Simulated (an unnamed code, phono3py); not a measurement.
# HgS (Cinnabar, P3_221): solver, mesh and scattering choices in phono3py, part 4 of 6

Wanted: the sensitivity of κ of HgS (Cinnabar) to the choices of the transport step.

The unnamed code and phono3py 4.10.0; DFT PBE, scalar-relativistic, plane waves, PAW (the session's first sound run).

So far, κ at 300 K (W/m/K): step 3 (relaxation-time solution) 1.86; step 12 (q-mesh of the transport sums 23×23×9) 1.91; step 14 (boundary mean free path 0.01 micrometre) 0.656; step 15 (boundary mean free path 0.1 micrometre) 1.37; step 16 (solver LBTE) 1.91.

### 17. Adding coherences, third order supercell 2×2×1, supercell 2×2×1

Level of this step: DFT PBE, scalar-relativistic, plane waves, PAW; phono3py on the unnamed code's force constants (phono3py).

Close branches can carry heat by tunnelling between them, which the particle picture leaves out.

Contents of phono3py.yaml:

```yaml
phono3py:
  version: "4.10.0"
  frequency_unit_conversion_factor: 15.633302
  symmetry_tolerance: 1.00000e-05

physical_unit:
  atomic_mass: "AMU"
  length: "angstrom"

space_group:
  type: "P3_221"
  number: 154
  Hall_symbol: "P 32 2\""

primitive_matrix:
- [  1.000000000000000,  0.000000000000000,  0.000000000000000 ]
- [  0.000000000000000,  1.000000000000000,  0.000000000000000 ]
- [  0.000000000000000,  0.000000000000000,  1.000000000000000 ]

supercell_matrix:
- [   2,   0,   0 ]
- [   0,   2,   0 ]
- [   0,   0,   1 ]

# [primitive_cell block left out]
unit_cell:
  lattice:
  - [     4.465201924797706,     0.000000000000000,     0.000000000000000 ] # a
  - [    -2.232600962398853,     3.866978299901986,     0.000000000000000 ] # b
  - [     0.000000000000000,     0.000000000000000,     9.758951253899999 ] # c
  points:
  - symbol: Hg # 1
    coordinates: [  0.769325661200000,  0.000000000000000,  0.666666666666667 ]
    mass: 200.592000
    reduced_to: 1
  - symbol: Hg # 2
    coordinates: [  0.000000000000000,  0.769325661200000,  0.333333333333333 ]
    mass: 200.592000
    reduced_to: 2
  - symbol: Hg # 3
    coordinates: [  0.230674338800000,  0.230674338800000,  0.000000000000000 ]
    mass: 200.592000
    reduced_to: 3
  - symbol: S # 4
    coordinates: [  0.446774780700000,  0.000000000000000,  0.166666666666667 ]
    mass: 32.060000
    reduced_to: 4
  - symbol: S # 5
    coordinates: [  0.000000000000000,  0.446774780700000,  0.833333333333333 ]
    mass: 32.060000
    reduced_to: 5
  - symbol: S # 6
    coordinates: [  0.553225219300000,  0.553225219300000,  0.500000000000000 ]
    mass: 32.060000
    reduced_to: 6

# [supercell block left out]
phonon_supercell_matrix:
- [   2,   0,   0 ]
- [   0,   2,   0 ]
- [   0,   0,   1 ]

# [phonon_primitive_cell block left out]
# [phonon_supercell block left out]
nac:
  born_effective_charge:
  - # 1 (Hg)
    - [  0.925609239856292,  0.000000000000000,  0.000000000000000 ]
    - [  0.000000000000000,  1.883785317413608,  0.145232903355379 ]
    - [  0.000000000000000,  0.914338916638831,  2.049725641211024 ]
  - # 2 (Hg)
    - [  1.644241298024280,  0.414902412231582, -0.125775383771129 ]
    - [  0.414902412231582,  1.165153259245621, -0.072616451677690 ]
    - [ -0.791840729477970, -0.457169458319416,  2.049725641211024 ]
  - # 3 (Hg)
    - [  1.644241298024280, -0.414902412231582,  0.125775383771129 ]
    - [ -0.414902412231582,  1.165153259245621, -0.072616451677690 ]
    - [  0.791840729477970, -0.457169458319416,  2.049725641211024 ]
  - # 4 (S)
    - [ -1.339485540350419,  0.000000000000000,  0.000000000000000 ]
    - [  0.000000000000000, -1.469909016919481, -0.007623402417576 ]
    - [  0.000000000000000,  0.199573763225064, -2.049725641211025 ]
  - # 5 (S)
    - [ -1.437303147777216, -0.056475021979346,  0.006602060156892 ]
    - [ -0.056475021979346, -1.372091409492684,  0.003811701208788 ]
    - [ -0.172835948881766, -0.099786881612532, -2.049725641211026 ]
  - # 6 (S)
    - [ -1.437303147777216,  0.056475021979346, -0.006602060156892 ]
    - [  0.056475021979346, -1.372091409492684,  0.003811701208788 ]
    - [  0.172835948881766, -0.099786881612532, -2.049725641211025 ]
  dielectric_constant:
    - [  5.557940479232872,  0.000000000000000,  0.000000000000000 ]
    - [  0.000000000000000,  5.557940479232870,  0.000000000000000 ]
    - [  0.000000000000000,  0.000000000000000,  7.710251216933109 ]
  unit_conversion_factor: 14.399645
```

Launch:

```sh
phono3py phono3py.yaml --mesh 13 13 5 --br --isotope --tt smm19 --ts 100 150 200 300 400 500 600 800
```

Log:

```text
[banner, memory and clock lines left out]
Rust backend (phonors) using rayon (8 threads).
Running in phono3py.load mode.
Spglib version 2.8.0
----------------------------- General settings -----------------------------
Run mode: conductivity-RTA
HDF5 data compression filter: gzip
Crystal structure was read from "phono3py.yaml".
Supercell (dim): [2 2 1]
Phonon supercell (dim-fc2): [2 2 1]
Primitive matrix:
  [1. 0. 0.]
  [0. 1. 0.]
  [0. 0. 1.]
Spacegroup: P3_221 (154)
Use -v option to watch primitive cell, unit cell, and supercell structures.
NAC parameters were read from "phono3py.yaml".
fc3 was read from "fc3.hdf5".
fc2 was read from "fc2.hdf5".
----------------------------- Force constants ------------------------------
Max drift of fc3: 0.00000300 (xxx) 0.00000300 (xxx) 0.00000300 (xxx)
Max drift of fc2: 0.00000500 (yy) 0.00000500 (yy)
--------------------------- Calculation settings ---------------------------
Non-analytical term correction (NAC): True
NAC unit conversion factor:  14.39964
BZ integration: Tetrahedron-method
Temperature:  100.0  150.0  200.0  300.0  400.0 ... 800.0
Cutoff frequency: 0.01
Mesh sampling: [ 13 13 5 ]
Generating grid system ... [ 13 13 5 ]
fc3-r2q-transformation over three atoms: True
Optional transport type: SMM19
--------------------------- Phonon calculations ----------------------------
  PRB 50, 13035(R) (1994), PRB 55, 10355 (1997)
  G-cutoff distance: 0.75, Number of G-points: 309, Lambda: 0.20
Running harmonic phonon calculations...
-------------------- Lattice thermal conductivity (RTA) --------------------
Running heat capacity calculations...
Running velocity calculations...
Running isotope scattering calculations with tetrahedron method...
======================= Grid point 0 (1/91) =======================
q-point: ( 0.00  0.00  0.00)
Boundary mean free path (millimeter): 1000.000
Mass variance parameters: 6.53e-05 6.53e-05 6.53e-05 1.65e-04 1.65e-04 1.65e-04
Number of triplets: 91
Frequency     group velocity (x, y, z)     |gv|
   0.001   (   0.000    0.000   -0.000)    0.000
   0.001   (   0.000    0.000   -0.000)    0.000
   0.002   (   0.000    0.000   -0.000)    0.000
   1.015   (   0.000    0.000    0.000)    0.000
   1.168   (   0.000    0.000    0.000)    0.000
   1.168   (   0.000    0.000   -0.000)    0.000
   1.477   (   0.000    0.000   -0.000)    0.000
   2.326   (   0.000    0.000    0.000)    0.000
   2.326   (   0.000    0.000   -0.000)    0.000
   2.354   (   0.000    0.000   -0.000)    0.000
   2.816   (   0.000    0.000    0.000)    0.000
   2.816   (   0.000    0.000   -0.000)    0.000
   8.098   (   0.000    0.000    0.000)    0.000
   8.715   (   0.000    0.000    0.000)    0.000
   8.715   (   0.000    0.000   -0.000)    0.000
  10.151   (   0.000    0.000    0.000)    0.000
[...]
======================= Grid point 1 (2/91) =======================
q-point: ( 0.08  0.00  0.00)
Boundary mean free path (millimeter): 1000.000
Mass variance parameters: 6.53e-05 6.53e-05 6.53e-05 1.65e-04 1.65e-04 1.65e-04
Number of triplets: 231
Frequency     group velocity (x, y, z)     |gv|
[...]
[88 grid points left out]
======================= Grid point 420 (91/91) =======================
q-point: ( 0.31  0.31  0.40)
Boundary mean free path (millimeter): 1000.000
Mass variance parameters: 6.53e-05 6.53e-05 6.53e-05 1.65e-04 1.65e-04 1.65e-04
Number of triplets: 423
Frequency     group velocity (x, y, z)     |gv|
[...]
3.261   (  -0.085   -0.286   -8.406)    8.411
   3.558   (   0.180    0.456   -2.678)    2.722
   8.619   (   0.677    1.137    4.151)    4.357
   8.736   (  -0.271   -0.435   -5.083)    5.109
   9.360   (  -0.069   -0.016    8.095)    8.095
   9.662   (   0.105    0.107   -7.900)    7.902
  10.295   (   0.109    0.070    5.456)    5.458
  10.394   (  -0.032    0.041   -3.943)    3.943
=================== End of collection of collisions ===================
----------- Thermal conductivity (W/m-k) with tetrahedron method -----------
#          T(K)        xx         yy         zz         yz         xz         xy
K_intra   100.0       4.082      4.082      8.046      0.000     -0.000     -0.000
K_intra   150.0       2.683      2.683      5.526      0.000     -0.000     -0.000
K_intra   200.0       2.003      2.003      4.239      0.000     -0.000     -0.000
K_intra   300.0       1.332      1.332      2.903      0.000     -0.000     -0.000
K_intra   400.0       0.999      0.999      2.209      0.000     -0.000     -0.000
K_intra   500.0       0.800      0.800      1.782      0.000     -0.000     -0.000
K_intra   600.0       0.667      0.667      1.494      0.000     -0.000     -0.000
K_intra   800.0       0.501      0.501      1.128      0.000     -0.000     -0.000

K_inter   100.0       0.013      0.013      0.055      0.000      0.000     -0.000
K_inter   150.0       0.016      0.016      0.078     -0.000      0.000     -0.000
K_inter   200.0       0.019      0.019      0.098     -0.000      0.000     -0.000
K_inter   300.0       0.024      0.024      0.126     -0.000      0.000     -0.000
K_inter   400.0       0.028      0.028      0.145     -0.000      0.000     -0.000
K_inter   500.0       0.032      0.032      0.158     -0.000      0.000     -0.000
K_inter   600.0       0.036      0.036      0.167      0.000      0.000     -0.000
K_inter   800.0       0.042      0.042      0.179      0.000      0.000     -0.000

K_TOT     100.0       4.095      4.095      8.100      0.000     -0.000     -0.000
K_TOT     150.0       2.699      2.699      5.603      0.000     -0.000     -0.000
K_TOT     200.0       2.022      2.022      4.337      0.000     -0.000     -0.000
K_TOT     300.0       1.356      1.356      3.029      0.000     -0.000     -0.000
K_TOT     400.0       1.027      1.027      2.354      0.000     -0.000     -0.000
K_TOT     500.0       0.832      0.832      1.940      0.000     -0.000     -0.000
K_TOT     600.0       0.703      0.703      1.661      0.000     -0.000     -0.000
K_TOT     800.0       0.543      0.543      1.308      0.000     -0.000     -0.000

Thermal conductivity related properties were written into
"kappa-m13135.hdf5".
Summary of calculation was written in "phono3py.yaml".
```

Wall time 5.5 s (8 threads of Arm Neoverse V1, shared host); peak memory 0.09 GiB.

Numbers from this step:

```
κ at 300 K            : 1.914 W/m/K
κ xx, yy, zz at 300 K : 1.356, 1.356, 3.029 W/m/K
```

W/m/K. Kappa, by row:

```csv
T (K),xx,yy,zz,yz,xz,xy,intra mean,inter mean
100,4.095,4.095,8.1,0,0,0,5.403,0.02697
150,2.699,2.699,5.603,0,0,0,3.631,0.03662
200,2.022,2.022,4.337,0,0,0,2.748,0.04502
300,1.356,1.356,3.029,0,0,0,1.856,0.05784
400,1.027,1.027,2.354,0,0,0,1.402,0.06701
500,0.8319,0.8319,1.94,0,0,0,1.127,0.07396
600,0.7027,0.7027,1.661,0,0,0,0.9426,0.07951
800,0.5432,0.5432,1.308,0,0,0,0.71,0.08806
```

κ at 300 K goes from 1.86 in the base run to 1.91 W/(m K).

### 18. Gaussian smearing, third order supercell 2×2×1, supercell 2×2×1

A Gaussian replaces the tetrahedron method for energy conservation; its width must match the mesh.

phono3py.yaml is that of step 17.

Launch:

```sh
phono3py phono3py.yaml --mesh 13 13 5 --br --isotope --sigma 0.03 --ts 100 300 600
```

Log:

```text
[banner, memory and clock lines left out]
Rust backend (phonors) using rayon (8 threads).
Running in phono3py.load mode.
Spglib version 2.8.0
----------------------------- General settings -----------------------------
Run mode: conductivity-RTA
HDF5 data compression filter: gzip
Crystal structure was read from "phono3py.yaml".
Supercell (dim): [2 2 1]
Phonon supercell (dim-fc2): [2 2 1]
Primitive matrix:
  [1. 0. 0.]
  [0. 1. 0.]
  [0. 0. 1.]
Spacegroup: P3_221 (154)
Use -v option to watch primitive cell, unit cell, and supercell structures.
NAC parameters were read from "phono3py.yaml".
fc3 was read from "fc3.hdf5".
fc2 was read from "fc2.hdf5".
----------------------------- Force constants ------------------------------
Max drift of fc3: 0.00000300 (xxx) 0.00000300 (xxx) 0.00000300 (xxx)
Max drift of fc2: 0.00000500 (yy) 0.00000500 (yy)
--------------------------- Calculation settings ---------------------------
Non-analytical term correction (NAC): True
NAC unit conversion factor:  14.39964
BZ integration: Smearing=0.03
Temperature:  100.0  300.0  600.0
Cutoff frequency: 0.01
Mesh sampling: [ 13 13 5 ]
Generating grid system ... [ 13 13 5 ]
fc3-r2q-transformation over three atoms: True
--------------------------- Phonon calculations ----------------------------
  PRB 50, 13035(R) (1994), PRB 55, 10355 (1997)
  G-cutoff distance: 0.75, Number of G-points: 309, Lambda: 0.20
Running harmonic phonon calculations...
-------------------- Lattice thermal conductivity (RTA) --------------------
Running heat capacity calculations...
Running velocity calculations...
Running isotope scattering calculations sigma=0.03...
======================= Grid point 0 (1/91) =======================
q-point: ( 0.00  0.00  0.00)
Boundary mean free path (millimeter): 1000.000
Mass variance parameters: 6.53e-05 6.53e-05 6.53e-05 1.65e-04 1.65e-04 1.65e-04
Number of triplets: 91
Frequency     group velocity (x, y, z)     |gv|
   0.001   (   0.000    0.000    0.000)    0.000
   0.001   (   0.000    0.000   -0.000)    0.000
   0.002   (   0.000   -0.000    0.000)    0.000
   1.015   (   0.000    0.000    0.000)    0.000
   1.168   (   0.000    0.000    0.000)    0.000
   1.168   (   0.000    0.000    0.000)    0.000
   1.477   (   0.000    0.000   -0.000)    0.000
   2.326   (   0.000    0.000   -0.000)    0.000
   2.326   (   0.000    0.000   -0.000)    0.000
   2.354   (  -0.000    0.000    0.000)    0.000
   2.816   (   0.000    0.000   -0.000)    0.000
   2.816   (   0.000    0.000    0.000)    0.000
   8.098   (   0.000    0.000    0.000)    0.000
   8.715   (   0.000    0.000    0.000)    0.000
   8.715   (   0.000    0.000    0.000)    0.000
  10.151   (   0.000    0.000    0.000)    0.000
[...]
======================= Grid point 1 (2/91) =======================
q-point: ( 0.08  0.00  0.00)
Boundary mean free path (millimeter): 1000.000
Mass variance parameters: 6.53e-05 6.53e-05 6.53e-05 1.65e-04 1.65e-04 1.65e-04
Number of triplets: 231
Frequency     group velocity (x, y, z)     |gv|
[...]
[88 grid points left out]
======================= Grid point 420 (91/91) =======================
q-point: ( 0.31  0.31  0.40)
Boundary mean free path (millimeter): 1000.000
Mass variance parameters: 6.53e-05 6.53e-05 6.53e-05 1.65e-04 1.65e-04 1.65e-04
Number of triplets: 423
Frequency     group velocity (x, y, z)     |gv|
[...]
3.261   (  -0.085   -0.286   -8.406)    8.411
   3.558   (   0.180    0.456   -2.678)    2.722
   8.619   (   0.677    1.137    4.151)    4.357
   8.736   (  -0.271   -0.435   -5.083)    5.109
   9.360   (  -0.069   -0.016    8.095)    8.095
   9.662   (   0.105    0.107   -7.900)    7.902
  10.295   (   0.109    0.070    5.456)    5.458
  10.394   (  -0.032    0.041   -3.943)    3.943
=================== End of collection of collisions ===================
----------- Thermal conductivity (W/m-k) for sigma=0.03 -----------
#  T(K)        xx         yy         zz         yz         xz         xy
  100.0       4.086      4.086      8.057      0.000      0.000     -0.000
  300.0       1.337      1.337      2.909      0.000      0.000     -0.000
  600.0       0.670      0.670      1.497      0.000      0.000     -0.000

Thermal conductivity related properties and sigma 0.03
were written into "kappa-m13135-s0.03.hdf5".
Summary of calculation was written in "phono3py.yaml".
```

Wall time 5.2 s (8 threads); peak memory 0.09 GiB.

Numbers from this step:

| Item | Value |
| --- | --- |
| κ at 300 K | 1.861 W/m/K |
| κ xx, yy, zz at 300 K | 1.337, 1.337, 2.909 W/m/K |

W/m/K. Kappa, by row:

```csv
T (K),xx,yy,zz,yz,xz,xy
100,4.086,4.086,8.057,0,0,0
300,1.337,1.337,2.909,0,0,0
600,0.6699,0.6699,1.497,0,0,0
```

With a width of 0.03 THz κ at 300 K is 1.86 W/(m K), +0.3 % from the tetrahedron value.

### 19. Gaussian smearing, third order supercell 2×2×1, supercell 2×2×1 (run 2)

A Gaussian replaces the tetrahedron method for energy conservation; its width must match the mesh.

phono3py.yaml is that of step 18.

Launch:

```sh
phono3py phono3py.yaml --mesh 13 13 5 --br --isotope --sigma 0.2 --ts 100 300 600
```

Log:

```text
[banner, memory and clock lines left out]
Rust backend (phonors) using rayon (8 threads).
Running in phono3py.load mode.
Spglib version 2.8.0
----------------------------- General settings -----------------------------
Run mode: conductivity-RTA
HDF5 data compression filter: gzip
Crystal structure was read from "phono3py.yaml".
Supercell (dim): [2 2 1]
Phonon supercell (dim-fc2): [2 2 1]
Primitive matrix:
  [1. 0. 0.]
  [0. 1. 0.]
  [0. 0. 1.]
Spacegroup: P3_221 (154)
Use -v option to watch primitive cell, unit cell, and supercell structures.
[...]
10.295   (   0.109    0.070    5.456)    5.458
  10.394   (  -0.032    0.041   -3.943)    3.943
=================== End of collection of collisions ===================
----------- Thermal conductivity (W/m-k) for sigma=0.2 -----------
#  T(K)        xx         yy         zz         yz         xz         xy
  100.0       4.346      4.346      7.892     -0.000      0.000     -0.000
  300.0       1.407      1.407      2.831     -0.000      0.000     -0.000
  600.0       0.703      0.703      1.449     -0.000      0.000     -0.000

Thermal conductivity related properties and sigma 0.2
were written into "kappa-m13135-s0.2.hdf5".
Summary of calculation was written in "phono3py.yaml".
```

Run time: 5.1 s. Hardware: 8 threads; peak memory 0.09 GiB.

This step gave:

* κ at 300 K: 1.882 W/m/K
* κ xx, yy, zz at 300 K: 1.407, 1.407, 2.831 W/m/K

W/m/K. Kappa, by row:

```csv
T (K),xx,yy,zz,yz,xz,xy
100,4.346,4.346,7.892,0,0,0
300,1.407,1.407,2.831,0,0,0
600,0.7029,0.7029,1.449,0,0,0
```

With a width of 0.2 THz κ at 300 K is 1.88 W/(m K), +1.4 % from the tetrahedron value.

### 20. Two-phonon phase space, third order supercell 2×2×1, supercell 2×2×1

The two-phonon density of states counts the channels open to a mode, without matrix elements.

phono3py.yaml is that of step 19.

Launch:

```sh
phono3py phono3py.yaml --mesh 19 19 7 --jdos --gp 0 --num-freq-points 80
```

Log:

```text
[banner, memory and clock lines left out]
Rust backend (phonors) using rayon (8 threads).
Running in phono3py.load mode.
Spglib version 2.8.0
----------------------------- General settings -----------------------------
Run mode: jdos
HDF5 data compression filter: gzip
Crystal structure was read from "phono3py.yaml".
Supercell (dim): [2 2 1]
Phonon supercell (dim-fc2): [2 2 1]
Primitive matrix:
  [1. 0. 0.]
  [0. 1. 0.]
  [0. 0. 1.]
Spacegroup: P3_221 (154)
Use -v option to watch primitive cell, unit cell, and supercell structures.
NAC parameters were read from "phono3py.yaml".
fc3 was read from "fc3.hdf5".
fc2 was read from "fc2.hdf5".
----------------------------- Force constants ------------------------------
Max drift of fc3: 0.00000300 (xxx) 0.00000300 (xxx) 0.00000300 (xxx)
Max drift of fc2: 0.00000500 (yy) 0.00000500 (yy)
--------------------------- Calculation settings ---------------------------
Non-analytical term correction (NAC): True
NAC unit conversion factor:  14.39964
BZ integration: Tetrahedron-method
Cutoff frequency: 0.01
Number of frequency sampling points: 80
Mesh sampling: [ 19 19 7 ]
Generating grid system ... [ 19 19 7 ]
  PRB 50, 13035(R) (1994), PRB 55, 10355 (1997)
  G-cutoff distance: 0.75, Number of G-points: 309, Lambda: 0.20
--------------------------------- Joint DOS ---------------------------------
Running harmonic phonon calculations...
======================= Grid point 0 (1/1) =======================
q-point: ( 0.00  0.00  0.00)
Number of triplets: 250
Frequency
   0.001
   0.001
   0.002
   1.015
   1.168
   1.168
   1.477
   2.326
   2.326
   2.354
   2.816
   2.816
   8.098
   8.715
   8.715
  10.151
  10.151
  10.155
Tetrahedron method is used.
Calculations at 80 frequency points are divided into 8 batches.
1/8: [ 1  2  3  4  5  6  7  8  9 10]
2/8: [11 12 13 14 15 16 17 18 19 20]
3/8: [21 22 23 24 25 26 27 28 29 30]
4/8: [31 32 33 34 35 36 37 38 39 40]
5/8: [41 42 43 44 45 46 47 48 49 50]
6/8: [51 52 53 54 55 56 57 58 59 60]
7/8: [61 62 63 64 65 66 67 68 69 70]
8/8: [71 72 73 74 75 76 77 78 79 80]
JDOS is written into "jdos-m19197-g0.dat".
```

It took 0.76 s on 8 threads; peak memory 0.13 GiB; 2.1 s of CPU time.

Joint density of states at Gamma against frequency; read off at these points:

```csv
frequency (THz),absorption class (1/THz),decay class (1/THz)
0.00,0,0
0.27,106,0.0741
0.82,67.5,1.40
1.37,59.8,11.0
2.20,46.3,32.3
3.02,1.92,27.1
3.85,0,33.3
4.40,0,42.3
5.22,21.3,18.5
5.50,25.5,17.5
6.05,14.1,9.95
6.87,39.4,4.41
7.42,39.6,0
7.69,71.3,0
8.24,28.7,0.106
9.07,26.0,9.3
9.62,22.3,35.9
10.44,0.121,41.7
11.27,0,54.1
12.09,0,40.8
12.64,0,16.3
13.47,0,15.9
14.29,0,0
14.84,0,0
15.66,0,0
16.49,0,0.553
17.31,0,9.58
17.86,0,6.64
18.69,0,9.88
19.51,0,6.68
20.34,0,9.62
20.89,0,4.94
21.71,0,0
```

The most distinct maxima of the joint density of states at Gamma (absorption class) lie at 0.27 and 7.69 THz, the highest at 0.27 THz.

(Part 4 of 6 ends here.)

[Logs are printed without paths, hosts, clocks, repeated set-up lines and the standing remarks that a program may print on its own settings, such as how far it seeks lower states.]

[Hosts, paths, dates, database ids (printed as entryN), source tags and the programs' standing remarks are cut or masked in the printed files.]

[A step with changed settings may run another functional than the one named; its input shows which.]
